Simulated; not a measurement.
# Magnetic state of LiMnF4 from several starts

Wanted: the moments of LiMnF4 and the energy of each order that was tried.

Program: an electronic-structure code. Level of theory: PBE with U = 4 eV on Mn d; plane-wave spin-polarised DFT, collinear, default PAW files, self-consistent single point. Results are calculated unless marked as measured.

## Step 1: The structure

Symmetry: Cmmm, No. 65, orthorhombic system. The conventional cell has a = 6.231 Å, b = 6.507 Å, c = 3.107 Å, α = 90.00°, β = 90.00°, γ = 90.00°. Nearest to Li lie 6 F at 1.98 to 2.03 Å. Nearest to Mn lie 6 F at 1.81 to 2.01 Å. Nearest to F lie 1 Li at 1.98 Å and 2 Mn at 2.01 Å. F has 1 Mn at 1.81 Å and 2 Li at 2.03 Å nearest. Farther neighbours and most contacts between anions are not listed.

Coordinates:

```cif
data_structure
_symmetry_space_group_name_H-M 'Cmmm'
_symmetry_Int_Tables_number 65
_cell_length_a 6.2315
_cell_length_b 6.5074
_cell_length_c 3.1068
_cell_angle_alpha 90.000
_cell_angle_beta 90.000
_cell_angle_gamma 90.000
_cell_volume 125.98
loop_
_atom_site_label
_atom_site_type_symbol
_atom_site_symmetry_multiplicity
_atom_site_Wyckoff_symbol
_atom_site_fract_x
_atom_site_fract_y
_atom_site_fract_z
_atom_site_occupancy
Li1 Li 2 a 0.00000 0.00000 0.00000 1
Mn1 Mn 2 c 0.50000 0.00000 0.50000 1
F1 F 4 i 0.50000 0.80360 0.00000 1
F2 F 4 h 0.20889 0.00000 0.50000 1
```

## Step 2: Order 1, typed as ferro +

The density is converged from the given moments; the state reached depends on that start.

All moments start parallel, the simplest order.

input.yaml

```yaml
crystal:
  lattice:
    - [3.11572678, -3.25370924, 0.0]
    - [3.11572678, 3.25370924, 0.0]
    - [0.0, 0.0, 3.10680929]
  atoms:
    - { symbol: Li, position: [0.0, 0.0, 0.0] }
    - { symbol: Mn, position: [0.5, 0.5, 0.5], spin: 4.5 }
    - { symbol: F, position: [0.69640434, 0.30359566, 0.0] }
    - { symbol: F, position: [0.30359566, 0.69640434, 0.0] }
    - { symbol: F, position: [0.20888689, 0.20888689, 0.5] }
    - { symbol: F, position: [0.79111311, 0.79111311, 0.5] }
magnetization:
  spin_polarized: true
kpoints:
  mp_grid: { grid: [6, 6, 8] }
hamiltonian:
  xc: pbe
  hubbard:
    sites: [{ species: Mn, l: d, u_eff: 4.0 }]
    projectors: ortho-atomic
scf:
  occupations: { method: fermi_dirac, width: 0.02 }
checkpoint:
  write: ground.run
  compress: false
  write_wavefunctions: false
  write_every: 100000
```

Launch:

```console
$ dft run input.yaml --threads 4 --pin off --max-ram 8192MiB --backend cpu --events-out ev --progress --plain --runs-dir out
```

Numbers of over 12 decimals in the logs are rounded to 6 here.

Log:

```text
Engine: dft, x86_64-unknown-linux-gnu
Pseudopotentials: kind: paw
Pseudopotential: Li, paw, valence charge 3, recommended cutoff 420 eV (normal), Li.paw
Pseudopotential: Mn, paw, valence charge 15, recommended cutoff 420 eV (normal), Mn.paw
Pseudopotential: F, paw, valence charge 7, recommended cutoff 420 eV (normal), F.paw
Functional definition: PBE
  parameter kappa = 0.804
  parameter beta = 0.066725
  exchange = pbe_x(kappa = kappa, mu = beta*pi^2/3)
  correlation = pbe_c(beta = beta)
Crystal: 6 atoms, lattice volume = 62.992 Å³
Basis set: ecut = 420 eV, 1235 PW (Γ)
Bands: 32, of which v1, the nominal top of the filled ones, is band 23 counted from 1 (22 counted from 0)
Symmetry: 8 space group operations
Space group: Cmmm (ITA 65), of the structure as read, at distance tolerance 4.0e-5 Å
Magnetic group: BNS 65.481 (UNI 579), of the structure as read, at distance tolerance 4.0e-5 Å
k-points: 65 of 288
Non-local potential: Li, projectors of the file, l = 0: 3, l = 1: 2, l = 2: 1
Non-local potential: Mn, projectors of the file, l = 0: 3, l = 1: 2, l = 2: 3, l = 3: 1
Non-local potential: F, projectors of the file, l = 0: 2, l = 1: 2, l = 2: 1
PAW form: soft (Blöchl's): semilocal exchange-correlation on the pseudo side does not see the compensation charge
PAW one-centre angular grid: Li, 110 points (default); XC on 64 Gauss nodes
PAW one-centre angular grid: Mn, 590 points (default); XC on 64 Gauss nodes
PAW one-centre angular grid: F, 110 points (default); XC on 64 Gauss nodes
Initial density: superposition of atomic densities (chi_scale 0.1, normalization cell, long waves kept (reshape's long-wave potential 0.19 eV rms))
Starting moments: Σ|m| = 4.5 μB on 1 of 6 sites
Initial wavefunctions: pseudopotential atomic-orbital guess
Functional: x = pbe(κ = 0.804, μ = 0.219515), c = pbe(β = 0.066725)
SCF iter   1: F=—  HF=-7358.092894 eV  |F-HF|=—  |Δ(HF+E_count)|=         —  Δρ=4.75e-1 (↑1.66e-1 ↓4.75e-1)  dr2=2.66e2  dr2_m=1.52e1  M=2.187 μB ∫|m|=2.191 μB  β_m=0.30  ethr=3.10e-3  ⟨swp⟩=6.0  Hψ=17454  notcnv=0
preconditioner: auto → Kerker (q_TF=auto, 2.589 Å⁻¹)  [metal: Δε(μ)=0.004 eV  Ē_g=16.534 eV  σ=0.020 eV  W_gap=0.05  n_scr=18 (ndim 8)  ℏωp=28.1 eV  f_vac=0.000  D(μ)=16.09/eV (n_scr^D=330)]
spin=Collinear: Kerker preconditioning applied to the charge; magnetization (m = ρ↑ − ρ↓) channel mixes plain (no charge-response kernel on spin).
SCF iter   2: F=—  HF=-7340.642375 eV  |F-HF|=—  |Δ(HF+E_count)|=    1.75e1  Δρ=1.05e-1 (↑8.52e-2 ↓1.05e-1)  dr2=1.00e1  dr2_m=8.75e-1  M=4.000 μB ∫|m|=4.125 μB  β_m=1.00  ethr=3.10e-3  ⟨swp⟩=4.0  Hψ=13445  notcnv=0  defer=294
SCF iter   3: F=—  HF=-7339.114217 eV  |F-HF|=—  |Δ(HF+E_count)|=    1.53e0  Δρ=5.05e-2 (↑4.36e-2 ↓5.05e-2)  dr2=2.81e0  dr2_m=2.69e-2  M=4.000 μB ∫|m|=4.178 μB  β_m=1.00  ethr=3.10e-3  ⟨swp⟩=3.5  Hψ=9665  notcnv=0  defer=493
SCF iter   4: F=—  HF=-7339.452220 eV  |F-HF|=—  |Δ(HF+E_count)|=   3.38e-1  Δρ=2.71e-2 (↑2.71e-2 ↓1.66e-2)  dr2=9.11e-1  dr2_m=6.04e-2  M=4.000 μB ∫|m|=4.239 μB  β_m=0.30  ethr=3.10e-3  ⟨swp⟩=3.9  Hψ=9414  notcnv=0  defer=528
Mixer restart at iter 4: flushing history
spin-set hold released at iteration 4 (site moments contracting): the magnetisation degrees of freedom join the quasi-Newton model from the next iteration; the mixer history was flushed
SCF iter   5: F=—  HF=-7339.533009 eV  |F-HF|=—  |Δ(HF+E_count)|=   8.08e-2  Δρ=9.63e-3 (↑9.03e-3 ↓9.63e-3)  dr2=1.54e-1  dr2_m=1.42e-2  M=4.000 μB ∫|m|=4.213 μB  β_m=0.43  ethr=1.98e-3  ⟨swp⟩=2.1  Hψ=5869  notcnv=0  defer=532
SCF iter   6: F=—  HF=-7339.796315 eV  |F-HF|=—  |Δ(HF+E_count)|=   2.63e-1  Δρ=6.20e-3 (↑4.91e-3 ↓6.20e-3)  dr2=6.09e-2  dr2_m=2.03e-3  M=4.000 μB ∫|m|=4.187 μB  β_m=0.66  ethr=3.35e-4  ⟨swp⟩=2.5  Hψ=5841  notcnv=0  defer=532
SCF iter   7: F=—  HF=-7339.887699 eV  |F-HF|=—  |Δ(HF+E_count)|=   9.14e-2  Δρ=2.58e-3 (↑2.58e-3 ↓1.56e-3)  dr2=8.44e-3  dr2_m=7.85e-4  M=4.000 μB ∫|m|=4.156 μB  β_m=0.83  ethr=1.32e-4  ⟨swp⟩=2.7  Hψ=7125  notcnv=0  defer=532
SCF iter   8: F=—  HF=-7339.892253 eV  |F-HF|=—  |Δ(HF+E_count)|=   4.55e-3  Δρ=8.15e-4 (↑6.53e-4 ↓8.15e-4)  dr2=1.70e-3  dr2_m=2.75e-5  M=4.000 μB ∫|m|=4.149 μB  β_m=0.91  ethr=1.84e-5  ⟨swp⟩=2.5  Hψ=7815  notcnv=0  defer=536
SCF iter   9: F=—  HF=-7339.892745 eV  |F-HF|=—  |Δ(HF+E_count)|=   4.92e-4  Δρ=4.71e-4 (↑4.23e-4 ↓4.71e-4)  dr2=3.89e-4  dr2_m=4.14e-6  M=4.000 μB ∫|m|=4.146 μB  β_m=0.86  ethr=3.70e-6  ⟨swp⟩=2.0  Hψ=6037  notcnv=0  defer=536
SCF iter  10: F=—  HF=-7339.892741 eV  |F-HF|=—  |Δ(HF+E_count)|=   3.68e-6  Δρ=1.36e-4 (↑1.13e-4 ↓1.36e-4)  dr2=3.04e-5  dr2_m=8.49e-7  M=4.000 μB ∫|m|=4.145 μB  β_m=0.93  ethr=8.45e-7  ⟨swp⟩=2.0  Hψ=6244  notcnv=0  defer=536
SCF iter  11: F=—  HF=-7339.892753 eV  |F-HF|=—  |Δ(HF+E_count)|=   1.22e-5  Δρ=7.79e-5 (↑5.69e-5 ↓7.79e-5)  dr2=8.19e-6  dr2_m=2.89e-7  M=4.000 μB ∫|m|=4.145 μB  β_m=0.96  ethr=6.61e-8  ⟨swp⟩=2.0  Hψ=5763  notcnv=0  defer=536
SCF iter  12: F=—  HF=-7339.892755 eV  |F-HF|=—  |Δ(HF+E_count)|=   2.08e-6  Δρ=4.02e-5 (↑4.02e-5 ↓3.80e-5)  dr2=2.78e-6  dr2_m=4.16e-8  M=4.000 μB ∫|m|=4.146 μB  β_m=0.88  ethr=1.78e-8  ⟨swp⟩=2.0  Hψ=5924  notcnv=0  defer=536
SCF iter  13: F=—  HF=-7339.892755 eV  |F-HF|=—  |Δ(HF+E_count)|=   2.74e-8  Δρ=2.70e-5 (↑2.70e-5 ↓1.26e-5)  dr2=6.25e-7  dr2_m=3.99e-8  M=4.000 μB ∫|m|=4.146 μB  β_m=0.91  ethr=6.04e-9  ⟨swp⟩=2.0  Hψ=5773  notcnv=0  defer=536
SCF iter  14: F=—  HF=-7339.892755 eV  |F-HF|=—  |Δ(HF+E_count)|=   2.56e-8  Δρ=9.28e-6 (↑9.28e-6 ↓7.83e-6)  dr2=2.26e-7  dr2_m=2.06e-9  M=4.000 μB ∫|m|=4.146 μB  β_m=0.80  ethr=1.36e-9  ⟨swp⟩=2.0  Hψ=6389  notcnv=0  defer=536
SCF iter  15: F=-7339.892755 eV  HF=-7339.892755 eV  |F-HF|=3.14e-8  |Δ(HF+E_count)|=   3.24e-8  Δρ=4.05e-6 (↑4.05e-6 ↓2.56e-6)  dr2=4.11e-8  dr2_m=6.61e-10  M=4.000 μB ∫|m|=4.146 μB  ethr=2.17e-10  ⟨swp⟩=2.0  Hψ=7670  notcnv=0
SCF 1 converged in 15 iterations: F = -7339.892755 eV  dr2 = 4.11e-8
  greatest PAW one-centre occupation: 1.001 electrons in one spin orbital (limit 2), on the Mn atom at site 1 (counted from 0), in its partial waves of l = 1
SCF converged after 15 iterations
Magnetization: 4.0000 μB (25.0000 up, 21.0000 down)
Absolute magnetization: 4.1534 μB (∫|ρ↑−ρ↓|, with the PAW one-centre terms)
Spin contamination: 0.0365 ħ² per cell (⟨S²⟩ above its minimum at these occupations)
Per-site moments (μB) at R_I (Å): [(0.00120595, 0.814945), (3.247464, 0.748299), (0.049244, 0.814945), (0.049244, 0.814945), (-0.00471849, 0.748299), (-0.00471849, 0.748299)]
Free energy (F): -7339.892755 eV
Harris-Foulkes:  -7339.892755 eV  (|F-HF|=3.14e-8)
Internal energy: -7339.892755 eV  (E = F + TS)
E sigma→0 (E₀):  -7339.892755 eV
Fermi energy:    4.898204 eV
--- Per-component energies (eV) ---
  E_band       = -612.627759
  E_kinetic    = 1145.195794
  E_local      = -5065.160113  (includes V_loc(G=0)·N_el)
  E_nonlocal   = 505.876432
  E_hartree    = 1973.858618
  E_xc         = -441.838850
  E_vxc        = -565.991338  (∫ρ·V_xc dr)
  E_hubbard    = 1.503059  (on-site DFT+U / exact-exchange correction)
  E_vhub       = -6.946151  (the Hubbard potential's part of the band-sum identity)
  E_paw        = -2123.199525  (= ΣΔE_a)
  E_vpaw       = -573.335285  (= ΣTr[D̂ρ^β])
  E_aug_tail   = 0.008339  (compensation charges beyond the density's cutoff)
  E_ewald      = -3336.136509
  E_smearing   = -0.000000  (= −TS)
  E_closure    = -0.000000  (closes the sum)
  Σ components = -7339.892755   (vs F -7339.892755, Δ=0.00e0)
Occupation matrices written to <dir>
```

The job ended after 4.6 s (4 threads of Intel Xeon Platinum 8559C (Emerald Rapids), shared host; peak memory 0.58 GiB; 16 s of CPU time).

Site moment by atom:

```csv
atom,site moment (μB)
Li1,0.00
Mn2,3.25
F3,0.05
F4,0.05
F5,0.00
F6,0.00
```

The run ends ferromagnetic, with moments up to 3.25 μB.

## Step 3: Order 2, typed as antiferro q=(1/2,1/2,1/2) +−

Wavevectors q are in fractions of the reciprocal vectors of the first cell as typed.

Opposed moments come next.

The shells start from the occupation matrices of the lowest run so far, in the hope that the orders share one orbital state.

This order needs a doubled cell of 12 atoms.

input.yaml

```yaml
crystal:
  lattice:
    - [6.23145356, -6.50741848, 0.0]
    - [6.23145356, 0.0, 0.0]
    - [3.11572678, -3.25370924, 3.10680929]
  atoms:
    - { symbol: Li, position: [0.0, 0.0, 0.0] }
    - { symbol: Li, position: [0.5, 0.0, 0.0] }
    - { symbol: Mn, position: [0.75, 0.5, 0.5], spin: 4.5 }
    - { symbol: Mn, position: [0.25, 0.5, 0.5], spin: -4.5 }
    - { symbol: F, position: [0.19640434, 0.30359566, 0.0] }
    - { symbol: F, position: [0.69640434, 0.30359566, 0.0] }
    - { symbol: F, position: [0.80359566, 0.69640434, 0.0] }
    - { symbol: F, position: [0.30359566, 0.69640434, 0.0] }
    - { symbol: F, position: [0.75, 0.20888689, 0.5] }
    - { symbol: F, position: [0.25, 0.20888689, 0.5] }
    - { symbol: F, position: [0.75, 0.79111311, 0.5] }
    - { symbol: F, position: [0.25, 0.79111311, 0.5] }
magnetization:
  spin_polarized: true
kpoints:
  mp_grid: { grid: [5, 5, 10] }
hamiltonian:
  xc: pbe
  hubbard:
    occupation_matrices:
      a1_more:
        matrix:
          - [0.8021, 0.0, 0.0, 0.2762, 0.0]
          - [0.0, 0.9963, 0.0, 0.0, 0.0]
          - [0.0, 0.0, 0.9946, 0.0, 0.0]
          - [0.2762, 0.0, 0.0, 0.6021, 0.0]
          - [0.0, 0.0, 0.0, 0.0, 0.9956]
      a1_less:
        matrix:
          - [0.1065, 0.0, 0.0, -0.0955, 0.0]
          - [0.0, 0.0834, 0.0, 0.0, 0.0]
          - [0.0, 0.0, 0.1404, 0.0, 0.0]
          - [-0.0955, 0.0, 0.0, 0.173, 0.0]
          - [0.0, 0.0, 0.0, 0.0, 0.082]
    sites:
      - { site: 2, l: d, u_eff: 4.0, starting_ns: [{ spin: up, occupation_matrix: a1_more }, { spin: down, occupation_matrix: a1_less }] }
      - { site: 3, l: d, u_eff: 4.0, starting_ns: [{ spin: up, occupation_matrix: a1_less }, { spin: down, occupation_matrix: a1_more }] }
    projectors: ortho-atomic
scf:
  occupations: { method: fermi_dirac, width: 0.02 }
  lower_state_search: "off"
checkpoint:
  write: ground.run
  compress: false
  write_wavefunctions: false
  write_every: 100000
```

Log:

```text
[...]
Crystal: 12 atoms, lattice volume = 125.983 Å³
Basis set: ecut = 420 eV, 2451 PW (Γ)
Bands: 63, of which v1, the nominal top of the filled ones, is band 46 counted from 1 (45 counted from 0)
Symmetry: 8 space group operations
[...]
k-points: 54 of 250
[...]
Starting moments: Σ|m| = 9 μB on 2 of 12 sites
Starting magnetic order: antiferromagnet; a translation exchanges its spin sublattices: spin-degenerate at every k-point
[...]
SCF iter   1: F=—  HF=-14716.809043 eV  |F-HF|=—  |Δ(HF+E_count)|=         —  Δρ=3.60e-1 (↑3.60e-1 ↓3.60e-1)  dr2=5.42e2  dr2_m=3.23e1  M=0.000 μB ∫|m|=2.585 μB  β_m=0.30  ethr=3.10e-3  ⟨swp⟩=5.8  Hψ=13114  notcnv=0  defer=56
[...]
SCF iter   2: F=—  HF=-14684.262272 eV  |F-HF|=—  |Δ(HF+E_count)|=    3.25e1  Δρ=1.02e-1 (↑1.02e-1 ↓1.02e-1)  dr2=2.46e1  dr2_m=1.78e0  M=0.000 μB ∫|m|=7.873 μB  β_m=1.00  ethr=3.10e-3  ⟨swp⟩=4.1  Hψ=10499  notcnv=0  defer=361
[...]
spin=Collinear: Resta preconditioning applied to the charge; magnetization (m = ρ↑ − ρ↓) channel mixes plain (no charge-response kernel on spin).
SCF iter   3: F=—  HF=-14679.213025 eV  |F-HF|=—  |Δ(HF+E_count)|=    5.05e0  Δρ=5.12e-2 (↑5.12e-2 ↓5.12e-2)  dr2=7.20e0  dr2_m=4.07e-2  M=0.000 μB ∫|m|=7.980 μB  β_m=1.00  ethr=3.10e-3  ⟨swp⟩=4.0  Hψ=7356  notcnv=0  defer=574
[...]
SCF iter  13: F=-14679.754879 eV  HF=-14679.754879 eV  |F-HF|=3.73e-10  |Δ(HF+E_count)|=   9.21e-8  Δρ=1.75e-6 (↑1.75e-6 ↓1.75e-6)  dr2=9.38e-9  dr2_m=3.80e-10  M=0.000 μB ∫|m|=8.093 μB  ethr=1.09e-10  ⟨swp⟩=3.0  Hψ=7437  notcnv=0
SCF 1 converged in 13 iterations: F = -14679.754879 eV  dr2 = 9.38e-9
[...]
SCF converged after 13 iterations
Magnetization: 0.0000 μB (46.0000 up, 46.0000 down)
Absolute magnetization: 8.1117 μB (∫|ρ↑−ρ↓|, with the PAW one-centre terms)
[...]
Per-site moments (μB) at R_I (Å): [(-3.3643423104575137e-17, 0.814945), (3.364342310457515e-17, 0.814945), (3.238960, 0.748299), (-3.238960, 0.748299), (-1.6690749474698513e-17, 0.814945), (-2.5704712675926634e-17, 0.814945), (-3.126986441366048e-17, 0.814945), (7.231583533210579e-17, 0.814945), (-0.00495561, 0.748299), (0.00495561, 0.748299), (-0.00495561, 0.748299), (0.00495561, 0.748299)]
Free energy (F): -14679.754879 eV
[...]
Internal energy: -14679.754879 eV  (E = F + TS)
E sigma→0 (E₀):  -14679.754879 eV
Fermi energy:    4.742255 eV
[...]
--- Specified on-site occupations, and those of the state reported ---
  electrons in the specified blocks: 9.9520 specified, 9.9476 found
  site 2 (l=d) ↑: largest change of an orbital's occupation 0.0071; electrons 4.3907 specified, 4.3845 found; spectral distance 0.0072
  site 3 (l=d) ↓: largest change of an orbital's occupation 0.0071; electrons 4.3907 specified, 4.3845 found; spectral distance 0.0072
[...]
Occupation matrices written to <dir>
```

The job ended after 7.5 s (4 threads; peak memory 1.1 GiB).

Site moment by atom:

```csv
atom,site moment (μB)
Li1,0.00
Li2,0.00
Mn3,3.24
Mn4,-3.24
F5,0.00
F6,0.00
F7,0.00
F8,0.00
F9,0.00
F10,0.00
F11,0.00
F12,0.00
```

The run ends antiferromagnetic, with moments up to 3.24 μB, 2.55 meV an atom above the first run in free energy.

## Step 4: Run 3 (antiferro q=(0,1/2,0) +−)

A self-consistent run from these starting moments shows which magnetic state they lead to.

The shells start from the occupation matrices of the lowest run so far, in the hope that the orders share one orbital state.

The cell is doubled to 12 atoms to hold this order.

This run holds the same structure in another cell (a 9.010 → 4.505 Å, b 6.231 → 9.010 Å, c 5.472 → 3.107 Å, α 55.3 → 90.0°, β 34.6 → 90.0°, γ 46.2 → 92.5°).

input.yaml, the sections that differ from step 3:

```yaml
crystal:
  lattice:
    - [3.11572678, -3.25370924, 0.0]
    - [6.23145356, 6.50741848, 0.0]
    - [0.0, 0.0, 3.10680929]
  atoms:
    - { symbol: Li, position: [0.0, 0.0, 0.0] }
    - { symbol: Li, position: [0.0, 0.5, 0.0] }
    - { symbol: Mn, position: [0.5, 0.25, 0.5], spin: 4.5 }
    - { symbol: Mn, position: [0.5, 0.75, 0.5], spin: -4.5 }
    - { symbol: F, position: [0.69640434, 0.15179783, 0.0] }
    - { symbol: F, position: [0.69640434, 0.65179783, 0.0] }
    - { symbol: F, position: [0.30359566, 0.34820217, 0.0] }
    - { symbol: F, position: [0.30359566, 0.84820217, 0.0] }
    - { symbol: F, position: [0.20888689, 0.104443445, 0.5] }
    - { symbol: F, position: [0.20888689, 0.604443445, 0.5] }
    - { symbol: F, position: [0.79111311, 0.395556555, 0.5] }
    - { symbol: F, position: [0.79111311, 0.895556555, 0.5] }
kpoints:
  mp_grid: { grid: [6, 3, 8] }
# magnetization, hamiltonian, scf, checkpoint: as in step 3
```

Log:

```text
[...]
Crystal: 12 atoms, lattice volume = 125.983 Å³
Basis set: ecut = 420 eV, 2463 PW (Γ)
Bands: 63, of which v1, the nominal top of the filled ones, is band 46 counted from 1 (45 counted from 0)
Symmetry: 4 space group operations
[...]
k-points: 50 of 144
[...]
Starting moments: Σ|m| = 9 μB on 2 of 12 sites
[...]
Free energy (F): -14679.786402 eV
[...]
Internal energy: -14679.786402 eV  (E = F + TS)
E sigma→0 (E₀):  -14679.786402 eV
Fermi energy:    4.998168 eV
[...]
--- Specified on-site occupations, and those of the state reported ---
  electrons in the specified blocks: 9.9520 specified, 9.9525 found
[...]
Occupation matrices written to <dir>
[key lines of the parts left out:]
SCF converged after 13 iterations
Magnetization: 0.0000 μB (46.0000 up, 46.0000 down)
```

The job ended after 6.7 s (4 threads; peak memory 0.96 GiB; 25 s of CPU time).

Site moment by atom:

```csv
atom,site moment (μB)
Li1,0.00
Li2,0.00
Mn3,3.25
Mn4,-3.25
F5,0.05
F6,-0.05
F7,0.05
F8,-0.05
F9,0.00
F10,0.00
F11,0.00
F12,0.00
```

The run ends antiferromagnetic, with moments up to 3.25 μB, 0.0743 meV an atom below the first run in free energy.

## Step 5: Run 4 (antiferro q=(1/2,1/2,0) +−)

To compare like with like, the orbital state of the lowest run so far is carried over.

This order needs a doubled cell of 12 atoms.

This run holds the same structure in another cell (a 4.505 → 9.010 Å, b 9.010 → 6.231 Å, γ 92.5 → 46.2°).

input.yaml

```yaml
crystal:
  lattice:
    - [6.23145356, -6.50741848, 0.0]
    - [6.23145356, 0.0, 0.0]
    - [0.0, 0.0, 3.10680929]
  atoms:
    - { symbol: Li, position: [0.0, 0.0, 0.0] }
    - { symbol: Li, position: [0.5, 0.0, 0.0] }
    - { symbol: Mn, position: [0.0, 0.5, 0.5], spin: 4.5 }
    - { symbol: Mn, position: [0.5, 0.5, 0.5], spin: -4.5 }
    - { symbol: F, position: [0.19640434, 0.30359566, 0.0] }
    - { symbol: F, position: [0.69640434, 0.30359566, 0.0] }
    - { symbol: F, position: [0.80359566, 0.69640434, 0.0] }
    - { symbol: F, position: [0.30359566, 0.69640434, 0.0] }
    - { symbol: F, position: [0.0, 0.20888689, 0.5] }
    - { symbol: F, position: [0.5, 0.20888689, 0.5] }
    - { symbol: F, position: [0.0, 0.79111311, 0.5] }
    - { symbol: F, position: [0.5, 0.79111311, 0.5] }
magnetization:
  spin_polarized: true
kpoints:
  mp_grid: { grid: [3, 6, 8] }
hamiltonian:
  xc: pbe
  hubbard:
    occupation_matrices:
      a1_more:
        matrix:
          - [0.8021, 0.0, 0.0, 0.2762, 0.0]
          - [0.0, 0.9963, 0.0, 0.0, 0.0]
          - [0.0, 0.0, 0.9947, 0.0, 0.0]
          - [0.2762, 0.0, 0.0, 0.6021, 0.0]
          - [0.0, 0.0, 0.0, 0.0, 0.9956]
      a1_less:
        matrix:
          - [0.1065, 0.0, 0.0, -0.0954, 0.0]
          - [0.0, 0.0835, -0.0001, 0.0, 0.0]
          - [0.0, -0.0001, 0.1405, 0.0, 0.0]
          - [-0.0954, 0.0, 0.0, 0.1728, 0.0]
          - [0.0, 0.0, 0.0, 0.0, 0.0821]
    sites:
      - { site: 2, l: d, u_eff: 4.0, starting_ns: [{ spin: up, occupation_matrix: a1_more }, { spin: down, occupation_matrix: a1_less }] }
      - { site: 3, l: d, u_eff: 4.0, starting_ns: [{ spin: up, occupation_matrix: a1_less }, { spin: down, occupation_matrix: a1_more }] }
    projectors: ortho-atomic
scf:
  occupations: { method: fermi_dirac, width: 0.02 }
  lower_state_search: "off"
checkpoint:
  write: ground.run
  compress: false
  write_wavefunctions: false
  write_every: 100000
```

Log:

```text
[...]
Free energy (F): -14679.784978 eV
[...]
Internal energy: -14679.784978 eV  (E = F + TS)
E sigma→0 (E₀):  -14679.784978 eV
Fermi energy:    4.981739 eV
[...]
--- Specified on-site occupations, and those of the state reported ---
  electrons in the specified blocks: 9.9524 specified, 9.9524 found
[...]
Occupation matrices written to <dir>
[key lines of the parts left out:]
SCF converged after 13 iterations
Magnetization: 0.0000 μB (46.0000 up, 46.0000 down)
```

The job ended after 7 s (4 threads; peak memory 1 GiB; 26 s of CPU time).

The run ends antiferromagnetic, with moments up to 3.25 μB.

(Part 1 of 2 ends here.)

[Logs and program files are shortened in this print: banners, set-up blocks, solver, clock and traceback lines can be left out without a mark of their own.]

[Logs are printed without paths, hosts, clocks, repeated set-up lines and the standing remarks that a program may print on its own settings, such as how far it seeks lower states.]

[Hosts, paths, dates, database ids (printed as entryN), source tags and the programs' standing remarks are cut or masked in the printed files.]

[Where a cell is said to come from a database of computed structures, the database is the Materials Project.]
